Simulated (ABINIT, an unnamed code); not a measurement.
# A GW run on MgH2 (P4_2/mnm) in ABINIT, with inputs changed

What do changed inputs do to GW on MgH2 (P4_2/mnm)?

Main program and level: ABINIT 10.8.3; PBE and many-body steps on it, plane waves.

Report form: the programs' logs are mostly left out.

## (1) Set-up

The structure is tetragonal, space group P4_2/mnm (No. 136). The conventional cell has a = 4.517 Å, b = 4.517 Å, c = 3.020 Å, α = 90.00°, β = 90.00°, γ = 90.00°. Nearest to Mg lie 6 H at 1.95 Å. H has 3 Mg at 1.95 Å nearest. Farther neighbours are not listed.

The cell and positions come from the Crystallography Open Database and are kept as given unless a step says otherwise.

## (2) Screening, 4×4×4 mesh, 173 bands, screening to 176.9 eV

This step: ABINIT 10.8.3; RPA screening on PBE, plane waves, norm-conserving pseudopotentials.

The RPA dielectric matrix is built and inverted for each q.

The input, run.abi:

```
acell 3*1.0 Angstrom
rprim 
  4.516800000000 0.000000000000 0.000000000000
  0.000000000000 4.516800000000 0.000000000000
  0.000000000000 0.000000000000 3.020500000000
ntypat 2
znucl 12 1
natom 6
typat 1 1 2 2 2 2
xred 
  0.000000000000 0.000000000000 0.000000000000
  0.500000000000 0.500000000000 0.500000000000
  0.306000000000 0.306000000000 0.000000000000
  0.194000000000 0.806000000000 0.500000000000
  0.694000000000 0.694000000000 0.000000000000
  0.806000000000 0.194000000000 0.500000000000
pp_dirpath "pseudos"
pseudos "Mg.upf, H.upf"
ecut 38
ngkpt 4 4 4
nshiftk 1
shiftk 0 0 0
kptopt 1
chksymbreak 0
istwfk *1
occopt 1
irdwfk 1
optdriver 3
nband 173
ecuteps 6.5
inclvkb 2
awtr 1
symchi 1
indata_prefix "in"
outdata_prefix "out"
tmpdata_prefix "tmp"
```

Launch:

```console
$ OMP_NUM_THREADS=1 mpirun -n 8 abinit run.abi > log
```

Wall time 2 min (8 MPI ranks of Arm Neoverse V1, shared host); peak memory 3.2 GiB; 16 min of CPU time.

Numbers from this step:

* ε∞ with local fields, on this mesh, along the program's q direction: 3.662
* the same without local fields: 4.060
* plasma frequency: 23.17 eV
* plane waves in the screening matrix: 315

Local fields lower ε∞ by 10 %. On a Γ-centred mesh this coarse the value itself is usually too large, while a short band sum pulls it down.

## (3) Base

The self-energy is evaluated for the states that the input lists, and the levels follow from it, in one-shot runs by the linearised quasiparticle equation.

This step: G0W0 on PBE, plane waves, norm-conserving pseudopotentials.

Changes to run.abi since step 2:

```diff
@@ -27,8 +27,21 @@
 irdwfk 1
-optdriver 3
+optdriver 4
 nband 173
+gwcalctyp 0
+ecutsigx 38
+symsigma 1
+nkptgw 4
+kptgw 
+  0.2500000000 0.0000000000 0.0000000000
+  0.5000000000 0.5000000000 0.5000000000
+  0.2500000000 0.2500000000 0.5000000000
+  0.0000000000 0.0000000000 0.0000000000
+bdgw 
+  11 14
+  11 14
+  11 14
+  10 14
 ecuteps 6.5
-inclvkb 2
-awtr 1
-symchi 1
+irdscr 1
+ppmodel 1
 indata_prefix "in"
```

It took 48 s on 8 MPI ranks; peak memory 3.2 GiB.

This step gave:

* G0W0 gap on the mesh: 5.936 eV
* starting gap on the mesh: 3.895 eV
* k of the valence top: 0.25, 0, 0
* k of the conduction bottom: 0.5, 0.5, 0.5
* Z at the valence top: 0.781
* Z at the conduction bottom: 0.821
* least direct G0W0 gap on the computed points: 6.748 eV

The gap on the mesh goes from 3.90 eV to 5.94 eV, a correction of +2.04 eV.

## (4) Exchange cutoff

Changes to run.abi since step 3:

```diff
@@ -30,3 +30,3 @@
 gwcalctyp 0
-ecutsigx 38
+ecutsigx 5.7
 symsigma 1
```

Wall time 36 s (8 MPI ranks); peak memory 2.9 GiB; 4.8 min of CPU time.

This step gave:

```
G0W0 gap on the mesh                         : 6.318 eV
starting gap on the mesh                     : 3.895 eV
k of the valence top                         : 0.25, 0, 0
k of the conduction bottom                   : 0.5, 0.5, 0.5
Z at the valence top                         : 0.781
Z at the conduction bottom                   : 0.821
least direct G0W0 gap on the computed points : 6.781 eV
```

## (5) Unknown plasmon-pole model

Changes to run.abi since step 4:

```diff
@@ -30,3 +30,3 @@
 gwcalctyp 0
-ecutsigx 5.7
+ecutsigx 38
 symsigma 1
@@ -45,3 +45,3 @@
 irdscr 1
-ppmodel 1
+ppmodel 7
 indata_prefix "in"
```

Wall time 2 s (8 MPI ranks); peak memory 0.22 GiB.

The run stopped with an error after 2 s.

The program's words: Wrong ppm%model: 7

The fault put into this input: unknown plasmon-pole model.

## (6) The runs together

Times are wall times on 8 MPI ranks of Arm Neoverse V1, shared host, good to a factor of about two. A run's time includes the screening step that it read.

| run | mesh | bands | screening cutoff (eV) | DFT gap (eV) | gap on the mesh (eV) | direct (eV) | ε∞ used | time |
| --- | --- | --- | --- | --- | --- | --- | --- | --- |
| base | 4×4×4 | 173 | 176.9 | 3.895 | 5.936 | 6.748 | 3.66 | 2.8 min |
| exchange cutoff | 4×4×4 | 173 | 176.9 | 3.895 | 6.318 | 6.781 | 3.66 | 2.6 min |

## (7) Results

| Property | Result |
| --- | --- |
| base | 5.936 eV |
| exchange cutoff | 6.318 eV |
| known limits | not at the basis limit; coarse k mesh |

Exchange cutoff: +0.382 eV against base (keys changed: ecutsigx). Bands and cutoff are finite, so the gap is not at the basis limit. The miss can reach some tenths of an eV and take either sign; the mesh is an error of its own. A denser mesh or path gives a starting gap of 3.76 eV: the GW mesh misses a band edge, so its gaps are not the fundamental one. The 4×4×4 mesh is coarse for this cell, which bears on the long-range parts of exchange and screening.

[Paths, hosts, dates, memory and timing lines, banners, echoed tables and standing remarks are left out of the program output.]

[Logs are printed without paths, hosts, clocks, repeated set-up lines and the standing remarks that a program may print on its own settings, such as how far it seeks lower states.]

[Runs of the session that timed out or met a known fault of the program may be left out.]

[Hosts, paths, dates, database ids (printed as entryN), source tags and the programs' standing remarks are cut or masked in the printed files.]

[G0W0 gaps are taken among the corrected bands and points alone; a level outside them can change the order at an edge.]

[Where the unnamed code stands beside ABINIT at settings called matched, ABINIT's density can come from a denser mesh and the files from another edition; pairs whose starting gaps differed by over 0.03 eV were left out, so agreement reads better than it is.]
